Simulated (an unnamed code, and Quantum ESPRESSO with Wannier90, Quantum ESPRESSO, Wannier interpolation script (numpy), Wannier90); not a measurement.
# CoO in the unnamed code and in Quantum ESPRESSO with Wannier90

Aim: run one cell of CoO through two programs and see how far the Hall conductivities agree.

Main program and level: unnamed code, and Quantum ESPRESSO with Wannier90; PBE, plane waves, spinors with spin–orbit coupling; Wannier interpolation.

### 1. The starting structure

It takes space group I4/mmm (No. 139, tetragonal). The conventional cell has a = 3.016 Å, b = 3.016 Å, c = 4.214 Å, α = 90.00°, β = 90.00°, γ = 90.00°. Co has 6 O at 2.11 to 2.13 Å nearest. Nearest to O lie 6 Co at 2.11 to 2.13 Å. Farther neighbours and most contacts between anions are not listed.

The cell is taken from the Crystallography Open Database. 

### 2. Self-consistent run, the unnamed code

Without spin–orbit coupling the anomalous Hall conductivity of a collinear magnet vanishes, so the run uses two-component states. It also sets the energy scale for the windows of the Wannier step. With the coupling on, the direction of the moments lowers the symmetry and decides which components may be finite. A path through the zone is solved too, as a test for the model.

Starting order: parallel moments, majority spin along (0.00, 0.00, 1.00).

input.yaml

```yaml
crystal:
  lattice:
    - [-1.508, 1.508, 2.1072475377]
    - [1.508, -1.508, 2.1072475377]
    - [1.508, 1.508, -2.1072475377]
  atoms:
    - { symbol: Co, position: [0.0, 0.0, 0.0], spin: 3.0, spin_axis: [0.0, 0.0, 1.0] }
    - { symbol: O, position: [0.5, 0.5, 0.0] }
kpoints:
  mp_grid: { grid: [10, 10, 10] }
  band_path:
    path:
      - [0.0, 0.0, 0.0]
      - [0.0, 0.0, 0.5]
      - [0.25, 0.25, 0.25]
      - [0.0, 0.5, 0.0]
      - [0.0, 0.0, 0.0]
      - [0.5, 0.5, -0.5]
    npoints: 15
scf:
  occupations: { method: fermi_dirac, width: 0.05 }
  n_extra_bands: 7
  max_iter: 120
  mixing: { algorithm: anderson, beta: 0.3, ndim: 8 }
hamiltonian:
  xc: pbe
  pseudopotentials: { kind: nc_fr }
magnetization:
  noncollinear: true
  spin_orbit: true
basis:
  ecutwfc: 1040.0
output:
  write_bands: true
  eigenvalues: true
checkpoint:
  write: ck
```

Run with:

```
$ dft run input.yaml --threads 2 --pin off --max-ram 6144MiB --backend cpu --events-out ev --progress --plain --runs-dir out
```

Numbers of over 12 decimals in the logs are rounded to 6 here.

Log:

```text
Warning: basis.ecutwfc = 1040 eV is below the records' recommended 1306.14654 eV, and the density's cutoff is lower with it unless basis.ecutrho_ratio is high enough to keep the records' density cutoff: compare with a run at a higher cutoff
scf.n_extra_bands = 7 over 23 filled bands (N_el = 23.0): the run solves 30 bands
Engine: dft, aarch64-unknown-linux-gnu
Pseudopotentials: kind: nc_fr
[...]
k-point 0: bands = [... 19 lower, 11.7159, 11.7462, 13.1888, 13.2525, 13.2554, 14.3504, 14.3970, 15.3323, ... 3 higher]
  k-point 1: bands = [... 19 lower, 11.7811, 12.0279, 13.1070, 13.5870, 13.6088, 14.4074, 14.8715, 16.2607, ... 3 higher]
  k-point 2: bands = [... 19 lower, 12.2158, 12.3967, 12.8153, 14.1329, 14.1371, 14.5251, 15.2312, 18.1775, ... 3 higher]
  k-point 101: bands = [... 19 lower, 12.0441, 12.0506, 12.1584, 14.4564, 14.5346, 14.9027, 15.3069, 20.2313, ... 3 higher]
[key lines of the parts left out:]
SCF converged after 15 iterations
Magnetization: |M| = 2.9658 μB,  M = (+0.0000, +0.0000, +2.9658) μB
Free energy (F): -4612.546962 eV
Fermi energy:    14.344577 eV
```

Elapsed: 38 s, on 2 threads of Arm Neoverse V2, shared host; peak memory 0.53 GiB.

Numbers from this step:

| Property | Result |
| --- | --- |
| Fermi energy | 14.34 eV |
| magnetization | 2.966 μB |

The run ends ferromagnetic, in the typed pattern.

The cutoff lies under the one recommended for these potentials, to save time; total energies need not be converged at it.

### 3. Overlaps and projections

The dense sums are done on a tight-binding model made from this coarse mesh. The frozen window covers the Fermi energy, where the model has to be best; the outer window reaches high to give the trial orbitals states to project on.

Trial orbitals: Co 4s, Co 3d, O 2s and O 2p (20 spinor functions). The windows are counted from the Fermi energy of the run before: outer to 14.1 eV above it, frozen to 1.1 eV.

input.yaml, the sections that differ from step 2:

```yaml
kpoints:
  mp_grid: { grid: [10, 10, 10] }
checkpoint:
  read: ck
  post_process_only: true
output:
  wannier:
    kmesh: [6, 6, 6]
    projections:
      - { species: Co, l: s, shell: 4 }
      - { species: Co, l: d, shell: 3 }
      - { species: O, l: s, shell: 2 }
      - { species: O, l: p, shell: 2 }
    seedname: w
    disentanglement:
      window: [-6.11, 28.48]
      frozen_window: [-6.11, 15.49]
      conv_tol: 1.0e-07
      mix: 0.5
    minimise: true
    conv_tol: 1.0e-05
    max_iter: 1500
    write_tb: true
    ahc: { kmesh: [18, 18, 18], sigma_tolerance_s_per_cm: 50.0 }
# crystal, scf, hamiltonian, magnetization, basis: as in step 2
```

Log:

```text
[...]
Crystal: 2 atoms, lattice volume = 19.168 Å³
Basis set: ecut = 1040 eV, 1451 PW (Γ)
Bands: 30, of which v1, the nominal top of the filled ones, is band 23 counted from 1 (22 counted from 0)
Symmetry: 8 space group operations + 8 with time reversal
[...]
k-points: 102 of 1000 (time reversal used)
Projection manifold: j_resolved (fully-relativistic pseudo-atomic orbitals)
[...]
WARN: <dir> 402 periodic images of 402 elements of H(R) lie 4.88e-4 to 1.95e-3 Å beyond their element's nearest image, near the 9.77e-4 Å window within which an element is shared among its images; whether they share it moves the interpolated H(k) by 2.2e-3 eV (Frobenius norm, root mean square over the Brillouin zone); at the model's own mesh points H(k) does not change
[key lines of the parts left out:]
Magnetization: |M| = 2.9658 μB,  M = (-0.0000, +0.0000, +2.9658) μB
Free energy (F): -4612.546962 eV
Fermi energy:    14.344577 eV
```

Elapsed: 55 s, on 2 threads; peak memory 0.77 GiB; 1.8 min of CPU time.

Read from the output:

* gauge-invariant spread: 10.68 Å²
* total spread: 11.98 Å²
* line searches of the spread: 43
* subspace iterations: 25
* mean miss of frozen states between mesh points: 9.93e-4 eV

The run warns that some states missed the solver's threshold; the test on the path below shows whether that reached the model.

### 4. Berry-phase sums

Now the model is summed over the zone. Several meshes show the convergence; the finer ones use the symmetry of the state to skip equivalent points.

A script picks the subspace from the projections, lowers the spread by a short descent, and takes spin and orbital operators from the orthonormalised projections. Pairs of states closer than 0.02 eV are damped in the spin and orbital sums (the key broadening serves the optics alone). Meshes are rounded to multiples of the Wannier mesh, and the results are averaged over the point group, which imposes its zeros and equalities. The tops of the windows are set anew from the energies on the Wannier mesh. Vectors are given as (σ_yz, σ_zx, σ_xy). The axis is that of the majority spin, which the programs print as a positive magnetization (up less down electrons); the magnetic moment of electrons points against their spin, so papers that count along it give the other sign.

berry.in

```
seed = w
model = projections
fermi_energy = 14.34458
temperature = 200
threads = 2
electrons = 15
moments = -0.000 -0.000 2.535  0.000 0.000 0.663
meshes = 30 30 30  60 60 60  90 90 90
reduce_mesh = true
outer_window = -6.11 28.38
frozen_window = -6.11 15.74
subspace_iterations = 15
spread_steps = 150
start = atomic
broadening = 0.05
plane = -0.5 -0.5 -0.0  1 0 0  0 1 0
plane_points = 61
node_window = 0.2
node_mesh = 14
tight_binding_limit = true
bands_file = bands.tsv
path = 0 0 0  0 -0 0.5  0.25 0.25 0.25  -0 0.5 0  0 0 0  0.5 0.5 -0.5
check_window = 1.4
```

Run with:

```
$ python berry.py berry.in
```

Log:

```text
Wannier interpolation of Berry-phase quantities

 bands 34, functions 20, k-points 216 (6 6 6), neighbours 12
 states in the outer window: 20 to 25; frozen: 16 to 19
 subspace: Omega_I = 11.9829 A^2 after 15 iterations; least singular value of the projections 4.19e-01; spread descent 17 steps; share on the trial orbitals 0.9942
 total spread 13.9987 A^2
   n      centre (A)                     spread (A^2)
   1    0.0000    0.0000    0.0000     1.8285
   2    0.0000    0.0000    0.0000     1.9168
   3    0.0000    0.0000    0.0000     0.4099
   4    0.0000    0.0000    0.0000     0.4565
   5    0.0000    0.0000    0.0000     0.4720
   6    0.0000    0.0000    0.0000     0.5367
[...]
sums are averaged over 16 operations of the point group (8 with time reversal)
 Fermi level of the model for 15 electrons at 200 K: 14.3485 eV (+4 meV from the typed one)

 bands on the path within 1.4 eV of the Fermi level: miss against the run's own, r.m.s. 7.2 meV, largest 60 meV (698 levels)
 model ready after 10 s

 anomalous Hall conductivity at the Fermi level (S/cm)
   mesh            T = 0: yz          zx          xy    |  T: yz          zx          xy       seconds   points summed
   30   30   30          0.0         0.0      -895.7  |         0.0         0.0      -831.7       9.0     27000
   60   60   60          0.0         0.0      -901.7  |         0.0         0.0      -832.6       7.6     22032
   90   90   90          0.0         0.0      -900.7  |         0.0         0.0      -831.6      19.8     62208
 mesh 30 30 30: spin Hall z:xy x:yz y:zx    -421.6      30.0      26.3; orbital    -855.1    -858.3    -978.6; Nernst   0.000   0.000   2.355
 mesh 60 60 60: spin Hall z:xy x:yz y:zx    -421.9      30.0      26.3; orbital    -855.1    -858.3    -979.0; Nernst   0.000   0.000   2.344
 mesh 90 90 90: spin Hall z:xy x:yz y:zx    -421.4      30.1      26.3; orbital    -855.1    -858.1    -978.8; Nernst   0.000   0.000   2.339
 without the off-diagonal position elements, mesh 60 60 60, at T:         0.0         0.0      -836.6
 largest part removed by the averaging on the shifted mesh 30 30 30 (noise of model and mesh): ahc 1, shc 0, ohc 7

 at the Fermi level, T = 200 K: states below 15.000, density of states 3.391 /eV a cell
 anomalous Nernst conductivity yz zx xy (A/(m K)):     0.000     0.000     2.339
 plasma energies xx yy zz (eV):    2.211    2.211    2.404
 spin moment of the model (muB):    0.000    0.000    2.989
 orbital moment about the atoms (muB):   0.0000   0.0000   0.2136
 spin Hall conductivity ((hbar/e) S/cm); rows current, columns field
   x         0.0        0.0        0.0
             0.0        0.0       30.1
             0.0      -26.3        0.0
   y         0.0        0.0      -30.1
             0.0        0.0        0.0
            26.3        0.0        0.0
   z         0.0     -421.4        0.0
           421.4        0.0        0.0
             0.0        0.0        0.0
 orbital (atom-centred) Hall conductivity ((hbar/e) S/cm); rows current, columns field
   x         0.0        0.0        0.0
             0.0        0.0     -858.1
             0.0      978.8        0.0
   y         0.0        0.0      858.1
             0.0        0.0        0.0
          -978.8        0.0        0.0
   z         0.0     -855.1        0.0
           855.1        0.0        0.0
             0.0        0.0        0.0
[...]
curvature map on 61 x 61 points: largest |Omega| x y z (A^2)      111.8      111.8      111.8

 touching points of neighbouring bands within 0.2 eV: 26 found (5 s; the search isn't exhaustive)
    k (fractional)              lower band  E-EF (eV)  Chern number
  -0.0009   0.0009   0.2059       15      -0.184 line or unresolved
  -0.2059   0.2059   0.0009       15      -0.184 line or unresolved
   0.2059  -0.2059   0.0009       15      -0.184 line or unresolved
   0.0032  -0.0032   0.2046       15      -0.190 line or unresolved
   0.1165   0.1165   0.3835       15       0.105 line or unresolved
  -0.3835  -0.3835  -0.1165       15       0.105 line or unresolved
  -0.1165  -0.1165  -0.3835       15       0.105 line or unresolved
  -0.0029   0.0029  -0.2048       15      -0.190 line or unresolved
   0.3835   0.3835   0.1165       15       0.105 line or unresolved
  -0.1337   0.1337   0.2367       15      -0.101 line or unresolved
   0.1337  -0.1337   0.2367       15      -0.101 line or unresolved
  -0.2130   0.2130  -0.2594       15      -0.034 line or unresolved
   0.2130  -0.2130  -0.2594       15      -0.034 line or unresolved
  -0.1527   0.1527  -0.2537       15      -0.048 line or unresolved
   0.1527  -0.1527  -0.2537       15      -0.048 line or unresolved
  -0.2257   0.2257   0.1252       15      -0.141 line or unresolved
   0.2257  -0.2257   0.1252       15      -0.141 line or unresolved
   0.2622  -0.2622  -0.1737       15      -0.028 line or unresolved
  -0.2622   0.2622  -0.1737       15      -0.028 line or unresolved
   0.0243   0.0245  -0.0245       17       0.053 line or unresolved
   0.1523  -0.1523   0.2535       15      -0.049 line or unresolved
  -0.1523   0.1523   0.2535       15      -0.049 line or unresolved
  -0.1989   0.1989   0.2627       15      -0.028 line or unresolved
   0.1989  -0.1989   0.2627       15      -0.028 line or unresolved
  -0.1555   0.1555  -0.2554       15      -0.044 line or unresolved
   0.1555  -0.1555  -0.2554       15      -0.044 line or unresolved

 done after 57 s
```

The job ended after 58 s (2 threads; peak memory 0.31 GiB).

The model follows the run's bands within 1.4 eV of the Fermi energy to 7.2 meV r.m.s. and 60 meV at worst, inside the 50 and 400 meV that were set as limits.

On the meshes from coarse to fine the Hall conductivity along the spin axis at 200 K reads -832, -833 and -832 S/cm. The last step changes it by under 1 %, so at the Fermi energy the sum has settled for this model.

On the meshes from coarse to fine the spin Hall component z:xy at 200 K reads -422, -422 and -421 (hbar/e) S/cm. The last step changes it by under 1 %, so at the Fermi energy the sum has settled for this model.

T = 200 K, mesh [90, 90, 90]; the frozen window ends at +1.4 eV, and values beyond are untested. Anomalous Hall conductivity, xy against shift of the Fermi energy, zero at the neutral filling:

shift of the Fermi energy (eV), anomalous Hall conductivity, xy (S/cm) and a bar from the least value:
```
    -1.50        -16 ########################
    -1.40        -13 ########################
    -1.35          8 #########################
    -1.25        -12 ########################
    -1.20        -18 ########################
    -1.10         44 ##########################
    -1.00         68 ###########################
    -0.95         31 ##########################
    -0.85        -13 ########################
    -0.75        -30 ########################
    -0.70        -26 ########################
    -0.60          7 #########################
    -0.55          6 #########################
    -0.45         41 ##########################
    -0.35        166 #############################
    -0.30        191 ##############################
    -0.20        122 ############################
    -0.10       -355 ###############
    -0.05       -516 ##########
     0.00       -832 ##
     0.05       -895 
     0.10       -630 #######
     0.20       -111 ######################
     0.30         19 #########################
     0.35         22 #########################
     0.45         26 #########################
     0.55         32 ##########################
     0.60         34 ##########################
     0.70         43 ##########################
     0.75         42 ##########################
     0.85         56 ##########################
     0.95         74 ###########################
     1.00         84 ###########################
     1.10        148 #############################
     1.20         62 ##########################
     1.25         74 ###########################
     1.35         68 ###########################
     1.40        103 ############################
     1.50         64 ###########################
```

T = 200 K, mesh [90, 90, 90]; the frozen window ends at +1.4 eV, and values beyond are untested. Table of spin Hall conductivity, z:xy by shift of the Fermi energy, zero at the neutral filling:

| shift of the Fermi energy (eV) | spin Hall conductivity, z:xy ((hbar/e) S/cm) |
| --- | --- |
| -1.50 | -24.8 |
| -1.40 | -24.6 |
| -1.35 | -27.8 |
| -1.25 | -21.3 |
| -1.20 | -15.4 |
| -1.10 | 19.6 |
| -1.00 | 32.7 |
| -0.95 | 30.1 |
| -0.85 | 11.4 |
| -0.75 | -4.1 |
| -0.70 | -7.4 |
| -0.60 | -4.7 |
| -0.55 | 1.8 |
| -0.45 | 30 |
| -0.35 | 64.2 |
| -0.30 | 45.5 |
| -0.20 | -61.6 |
| -0.10 | -198 |
| -0.05 | -266 |
| 0.00 | -421 |
| 0.05 | -455 |
| 0.10 | -339 |
| 0.20 | -62.3 |
| 0.30 | 3.2 |
| 0.35 | 4.8 |
| 0.45 | 6.7 |
| 0.55 | 8.6 |
| 0.60 | 9.7 |
| 0.70 | 13 |
| 0.75 | 13.5 |
| 0.85 | 18.6 |
| 0.95 | 24.7 |
| 1.00 | 27.9 |
| 1.10 | 34.6 |
| 1.20 | 15.9 |
| 1.25 | 12.3 |
| 1.35 | 6 |
| 1.40 | 5.8 |
| 1.50 | -1.2 |

### 5. The state with spin–orbit coupling, Quantum ESPRESSO

The second program starts from the same cell and the same pattern of moments (typed as fractions of the valence charge, somewhat larger).

Starting order: parallel moments, majority spin along (0.00, 0.00, 1.00).

scf.in

```
&control
  calculation = 'scf', prefix = 'w', outdir = './tmp', pseudo_dir = './pseudo'
/
&system
  ibrav = 0, nat = 2, ntyp = 2
  ecutwfc = 82
  occupations = 'smearing', smearing = 'mv', degauss = 0.009996
  nbnd = 31
  noncolin = .true., lspinorb = .true.
  starting_magnetization(1) = 0.265, angle1(1) = 0.0000, angle2(1) = 0.0000
/
&electrons
  conv_thr = 1e-09, mixing_beta = 0.1, mixing_mode = 'plain', electron_maxstep = 100
/
CELL_PARAMETERS angstrom
 -1.50800000 1.50800000 2.10724754
 1.50800000 -1.50800000 2.10724754
 1.50800000 1.50800000 -2.10724754
ATOMIC_SPECIES
 Co 1.0 Co.upf
 O 1.0 O.upf
ATOMIC_POSITIONS crystal
 Co 0.00000000 0.00000000 0.00000000
 O 0.50000000 0.50000000 0.00000000
K_POINTS automatic
 10 10 10 0 0 0
```

Run with:

```
$ OMP_NUM_THREADS=1 mpirun -n 2 pw.x -nk 2 -in scf.in > scf.out
```

Log:

```text
[excerpt: banner, timings and solver notes left out]
Program PWSCF v.7.5 starts
     bravais-lattice index     =            0
     lattice parameter (alat)  =       5.6656  a.u.
     unit-cell volume          =     129.3525 (a.u.)^3
     number of atoms/cell      =            2
     number of atomic types    =            2
     number of electrons       =        23.00
     number of Kohn-Sham states=           31
[...]
Called by *egterg:
     Called by h_psi:
     General routines
     Parallel routines
=------------------------------------------------------------------------------=
   JOB DONE.
=------------------------------------------------------------------------------=
=------------------------------------------------------------------------------=
   JOB DONE.
=------------------------------------------------------------------------------=
[key lines of the parts left out:]
total magnetization       =     0.00     0.00     2.98 Bohr mag/cell
!    total energy              =    -339.02179322 Ry
the Fermi energy is    14.3479 ev
convergence has been achieved in  22 iterations
```

This step gave:

* Fermi energy: 14.35 eV
* magnetization: 0, 0, 2.98 μB
* absolute magnetization: 3 μB

The run ends ferromagnetic, in the typed pattern.

### 6. Non-self-consistent run

This interface needs every point of a uniform mesh, without symmetry, and many empty states for the outer window.

nscf.in

```
&control
  calculation = 'nscf', prefix = 'w', outdir = './tmp', pseudo_dir = './pseudo', verbosity = 'low'
/
&system
  ibrav = 0, nat = 2, ntyp = 2
  ecutwfc = 82
  occupations = 'smearing', smearing = 'mv', degauss = 0.009996
  nbnd = 40
  noncolin = .true., lspinorb = .true.
  starting_magnetization(1) = 0.265, angle1(1) = 0.0000, angle2(1) = 0.0000
  nosym = .true., noinv = .true.
/
&electrons
  conv_thr = 1e-09, mixing_beta = 0.1, mixing_mode = 'plain', electron_maxstep = 100, diago_full_acc = .true.
/
CELL_PARAMETERS angstrom
 -1.50800000 1.50800000 2.10724754
 1.50800000 -1.50800000 2.10724754
 1.50800000 1.50800000 -2.10724754
ATOMIC_SPECIES
 Co 1.0 Co.upf
 O 1.0 O.upf
ATOMIC_POSITIONS crystal
 Co 0.00000000 0.00000000 0.00000000
 O 0.50000000 0.50000000 0.00000000
K_POINTS crystal
216
 0.0000000000 0.0000000000 0.0000000000 0.00462963
 0.0000000000 0.0000000000 0.1666666667 0.00462963
 0.0000000000 0.0000000000 0.3333333333 0.00462963
 ... (the rest of the uniform mesh)
```

Run with:

```
$ OMP_NUM_THREADS=1 mpirun -n 2 pw.x -nk 2 -in nscf.in > nscf.out
```

Log:

```text
[excerpt: banner, timings and solver notes left out]
[banner, memory and clock lines left out]
     bravais-lattice index     =            0
     lattice parameter (alat)  =       5.6656  a.u.
     unit-cell volume          =     129.3525 (a.u.)^3
     number of atoms/cell      =            2
     number of atomic types    =            2
     number of electrons       =        23.00
     number of Kohn-Sham states=           40
     kinetic-energy cutoff     =      82.0000  Ry
     charge density cutoff     =     328.0000  Ry
[...]
new r_m :   0.2899 (alat units)  1.6426 (a.u.) for type    2
     The potential is recalculated from file :
     ./tmp/w.save/charge-density
     Starting wfcs are   28 randomized atomic wfcs +   12 random wfcs
     Band Structure Calculation
     End of band structure calculation
     Number of k-points >= 100: set verbosity='high' to print the bands.
     the Fermi energy is    14.3501 ev
     (compare with:    14.3479 eV, computed in scf)
     XML data file, pseudopotentials, collected wavefunctions
```

Hardware: 2 MPI ranks.

[end of part 1 of 2]

[Logs and program files are shortened in this print: banners, set-up blocks, solver, clock and traceback lines can be left out without a mark of their own.]

[Logs are printed without paths, hosts, clocks, repeated set-up lines and the standing remarks that a program may print on its own settings, such as how far it seeks lower states.]

[Hosts, paths, dates, database ids (printed as entryN), source tags and the programs' standing remarks are cut or masked in the printed files.]

[Where a cell is said to come from a database of computed structures, the database is the Materials Project.]

[Lattice constants of own cells that a recipe calls measured were typed without a cited source.]
